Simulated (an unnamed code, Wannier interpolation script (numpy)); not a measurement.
# TaN: Hall response under strain, part 2 of 2

Aim: follow the Hall conductivities of TaN as the cell is strained.

unnamed code; PBE, plane waves, spinors with spin–orbit coupling; Wannier interpolation.

So far. Step 5 (The state with spin–orbit coupling, the unnamed code): The run, held to time reversal, converged; its Fermi energy lies at 21.11 eV on this program's zero. Step 6 (Overlaps and projections): The run wrote the overlaps, projections and energies for the next step.

## (8) Self-consistent run, the unnamed code

Level of this step: PBE plane-wave DFT on spinors with spin-orbit coupling, PAW potentials (unnamed code).

The cell is changed (axial strain +0.080, counted from the unstrained cell), and the chain is run anew.

The cell differs from the one that the last finished run ended in (a 2.908 → 2.827 Å, b 2.908 → 2.827 Å, c 2.854 → 3.114 Å).

Input file input.yaml:

```yaml
crystal:
  lattice:
    - [2.82709182, 0.0, 0.0]
    - [-1.41354591, 2.44833333, 0.0]
    - [0.0, 0.0, 3.11364]
  atoms:
    - { symbol: Ta, position: [0.3333333333, 0.6666666667, 0.5] }
    - { symbol: "N", position: [0.0, 0.0, 0.0] }
kpoints:
  mp_grid: { grid: [9, 9, 7] }
  band_path:
    path:
      - [0.0, 0.0, 0.0]
      - [0.5000000004, -5.0e-10, 0.0]
      - [0.3333333336, 0.3333333326, 0.0]
      - [0.0, 0.0, 0.0]
      - [0.0, 0.0, 0.5]
      - [0.5000000004, -5.0e-10, 0.5]
    npoints: 15
scf:
  occupations: { method: fermi_dirac, width: 0.05 }
  n_extra_bands: 12
  max_iter: 120
hamiltonian:
  xc: pbe
magnetization:
  noncollinear: true
  spin_orbit: true
output:
  write_bands: true
  eigenvalues: true
checkpoint:
  write: ck
```

On the command line:

```bash
> dft run input.yaml --threads 2 --pin off --max-ram 5120MiB --backend cpu --events-out ev --progress --plain --runs-dir out
```

Numbers of over 12 decimals in the logs are rounded to 6 here.

Log:

```text
[...]
Crystal: 2 atoms, lattice volume = 21.552 Å³
Basis set: ecut = 420 eV, 419 PW (Γ)
Bands: 30, of which v1, the nominal top of the filled ones, is band 18 counted from 1 (17 counted from 0)
Symmetry: 12 space group operations + 12 with time reversal
[...]
k-points: 48 of 567 (time reversal used)
Projection manifold: j_resolved (fully-relativistic pseudo-atomic orbitals)
[...]
k-point 0: bands = [... 14 lower, 16.5972, 16.5972, 16.7620, 16.7620, 22.9307, 22.9307, 23.3120, 23.3120, ... 8 higher]
  k-point 1: bands = [... 14 lower, 16.8105, 16.8105, 17.7751, 17.7751, 21.7667, 22.1781, 22.1808, 22.1808, ... 8 higher]
  k-point 2: bands = [... 14 lower, 17.1418, 17.1418, 19.3228, 19.3228, 20.4655, 20.8633, 20.9901, 20.9901, ... 8 higher]
  k-point 47: bands = [... 14 lower, 15.9741, 16.0840, 19.3936, 19.5774, 24.2087, 24.6804, 24.7234, 25.0663, ... 8 higher]
[key lines of the parts left out:]
SCF converged after 8 iterations
Magnetization: |M| = 0.0000 μB,  M = (+0.0000, +0.0000, +0.0000) μB
Free energy (F): -10340.711202 eV
Fermi energy:    20.275397 eV
```

Wall time 5.6 s (2 threads of Arm Neoverse V2, shared host); peak memory 0.38 GiB; 11 s of CPU time.

Numbers from this step:

- Fermi energy: 20.28 eV

The run, held to time reversal, converged; its Fermi energy lies at 20.28 eV on this program's zero.

## (9) The Wannier set

The Wannier step is made anew for this run.

Trial orbitals: Ta 6s, Ta 5d, N 2s and N 2p (20 spinor functions). The windows are counted from the Fermi energy of the run before: outer to 17.7 eV above it, frozen to 3.0 eV.

input.yaml, the sections that differ from step 8:

```yaml
kpoints:
  mp_grid: { grid: [9, 9, 7] }
checkpoint:
  read: ck
output:
  wannier:
    kmesh: [6, 6, 5]
    projections:
      - { species: Ta, l: s, shell: 6 }
      - { species: Ta, l: d, shell: 5 }
      - { species: "N", l: s, shell: 2 }
      - { species: "N", l: p, shell: 2 }
    seedname: w
    disentanglement: { window: [2.48, 37.94], frozen_window: [2.48, 23.28] }
# crystal, scf, hamiltonian, magnetization: as in step 8
```

Log:

```text
[...]
Crystal: 2 atoms, lattice volume = 21.552 Å³
Basis set: ecut = 420 eV, 419 PW (Γ)
Bands: 30, of which v1, the nominal top of the filled ones, is band 18 counted from 1 (17 counted from 0)
Symmetry: 12 space group operations + 12 with time reversal
[...]
k-points: 48 of 567 (time reversal used)
Projection manifold: j_resolved (fully-relativistic pseudo-atomic orbitals)
[...]
k-point 0: bands = [... 14 lower, 16.5972, 16.5972, 16.7620, 16.7620, 22.9307, 22.9307, 23.3120, 23.3120, ... 8 higher]
  k-point 1: bands = [... 14 lower, 16.8105, 16.8105, 17.7751, 17.7751, 21.7667, 22.1781, 22.1808, 22.1808, ... 8 higher]
  k-point 2: bands = [... 14 lower, 17.1418, 17.1418, 19.3228, 19.3228, 20.4655, 20.8633, 20.9901, 20.9901, ... 8 higher]
  k-point 47: bands = [... 14 lower, 15.9741, 16.0840, 19.3936, 19.5774, 24.2087, 24.6804, 24.7234, 25.0663, ... 8 higher]
[key lines of the parts left out:]
SCF converged after 2 iterations
Magnetization: |M| = 0.0000 μB,  M = (+0.0000, +0.0000, +0.0000) μB
Free energy (F): -10340.711202 eV
Fermi energy:    20.275402 eV
```

Elapsed: 7.4 s, on 2 threads; peak memory 0.46 GiB.

The run wrote the overlaps, projections and energies for the next step.

## (10) Sums over the zone

The script again builds its own model from the overlaps and sums it.

Input file berry.in:

```
seed = w
model = projections
fermi_energy = 20.27540
temperature = 100
threads = 2
electrons = 10
meshes = 30 30 25  66 66 55  102 102 85
reduce_mesh = true
outer_window = 2.48 36.65
frozen_window = 2.48 23.28
subspace_iterations = 15
spread_steps = 150
start = atomic
broadening = 0.1
plane = -0.5 -0.0 -0.5  1 0 0  0 0 1
plane_points = 61
node_window = 0.2
node_mesh = 14
bands_file = bands.tsv
path = 0 0 0  0.5 -5e-10 0  0.33333333 0.33333333 0  0 0 0  0 0 0.5  0.5 -5e-10 0.5
check_window = 1.5
```

On the command line:

```bash
> python berry.py berry.in
```

Log:

```text
Wannier interpolation of Berry-phase quantities

 bands 36, functions 20, k-points 180 (6 6 5), neighbours 8
 states in the outer window: 22 to 27; frozen: 10 to 14
 subspace: Omega_I = 21.1456 A^2 after 15 iterations; least singular value of the projections 1.08e-01; spread descent 115 steps; share on the trial orbitals 0.9832
 total spread 27.1749 A^2
   n      centre (A)                     spread (A^2)
   1    0.0000    1.6549    1.5568     2.3862
   2    0.0000    1.6549    1.5568     2.3862
   3    0.0000    1.5865    1.5568     2.3206
   4    0.0000    1.5865    1.5568     2.3206
   5    0.0000    1.5752    1.5568     1.1817
   6    0.0000    1.5752    1.5568     1.1817
[...]
sums are averaged over 24 operations of the point group (12 with time reversal)
 Fermi level of the model for 10 electrons at 100 K: 20.1814 eV (-94 meV from the typed one)

 bands on the path within 1.5 eV of the Fermi level: miss against the run's own, r.m.s. 44.8 meV, largest 256 meV (337 levels)
 model ready after 12 s

 anomalous Hall conductivity at the Fermi level (S/cm)
   mesh            T = 0: yz          zx          xy    |  T: yz          zx          xy       seconds   points summed
   30   30   25          0.0         0.0         0.0  |         0.0         0.0         0.0       7.6     22500
   66   66   55          0.0         0.0         0.0  |         0.0         0.0         0.0       5.9     17280
  102  102   85          0.0         0.0         0.0  |         0.0         0.0         0.0      17.6     53460
 mesh 30 30 25: spin Hall z:xy x:yz y:zx    -259.4     -83.1    -202.0; orbital    2115.2     226.6    1174.9; Nernst   0.000   0.000   0.000
 mesh 66 66 55: spin Hall z:xy x:yz y:zx    -275.1     -64.0    -134.4; orbital    2144.0     381.0    1170.5; Nernst   0.000   0.000   0.000
 mesh 102 102 85: spin Hall z:xy x:yz y:zx    -275.2     -72.5    -141.9; orbital    2139.8     311.6    1169.4; Nernst   0.000   0.000   0.000
 largest part removed by the averaging on the shifted mesh 30 30 25 (noise of model and mesh): ahc 10, shc 41, ohc 78

 at the Fermi level, T = 100 K: states below 10.000, density of states 0.025 /eV a cell
[...]
plasma energies xx yy zz (eV):    0.487    0.487    0.661
[...]
spin Hall conductivity ((hbar/e) S/cm); rows current, columns field
   x         0.0        0.0        0.0
             0.0        0.0      -72.5
             0.0      141.9        0.0
   y         0.0        0.0       72.5
             0.0        0.0        0.0
          -141.9        0.0        0.0
   z         0.0     -275.2        0.0
           275.2        0.0        0.0
             0.0        0.0        0.0
 orbital (atom-centred) Hall conductivity ((hbar/e) S/cm); rows current, columns field
   x         0.0        0.0        0.0
             0.0        0.0      311.6
             0.0    -1169.4        0.0
   y         0.0        0.0     -311.6
             0.0        0.0        0.0
          1169.4        0.0        0.0
   z         0.0     2139.8        0.0
         -2139.8        0.0        0.0
             0.0        0.0        0.0
[...]
curvature map on 61 x 61 points: largest |Omega| x y z (A^2)       18.8       37.2        6.4

 touching points of neighbouring bands within 0.2 eV: 2 found (0 s; the search isn't exhaustive)
    k (fractional)              lower band  E-EF (eV)  Chern number
   0.0000  -0.0009  -0.5000       11       0.072 line or unresolved
   0.0000   0.0002   0.3707       10      -0.013 line or unresolved

 done after 46 s
```

The job ended after 46 s (2 threads; peak memory 0.3 GiB; 81 s of CPU time).

Counting electrons on the dense mesh moves the Fermi energy by -94 meV from the typed one; the mesh and smearing of the self-consistent run and the miss of the model all enter. All sums of the script use the moved value.

The model follows the run's bands within 1.5 eV of the Fermi energy to 45 meV r.m.s. and 256 meV at worst, inside the 50 and 400 meV that were set as limits.

On the meshes from coarse to fine the spin Hall component z:xy at 100 K reads -259, -275 and -275 (hbar/e) S/cm. The last step changes it by under 1 %, so at the Fermi energy the sum has settled for this model.

## (11) Summary of results

| Property | Result |
| --- | --- |
| comparison | none obtained |

Fewer than two runs gave values that stand (unstrained: the model missed its limits and volume strain -0.030: the model missed its limits), so the series gives no comparison.

[Logs and program files are shortened in this print: banners, set-up blocks, solver, clock and traceback lines can be left out without a mark of their own.]

[Logs are printed without paths, hosts, clocks, repeated set-up lines and the standing remarks that a program may print on its own settings, such as how far it seeks lower states.]

[Hosts, paths, dates, database ids (printed as entryN), source tags and the programs' standing remarks are cut or masked in the printed files.]

[Where a cell is said to come from a database of computed structures, the database is the Materials Project.]

[Lattice constants of own cells that a recipe calls measured were typed without a cited source.]
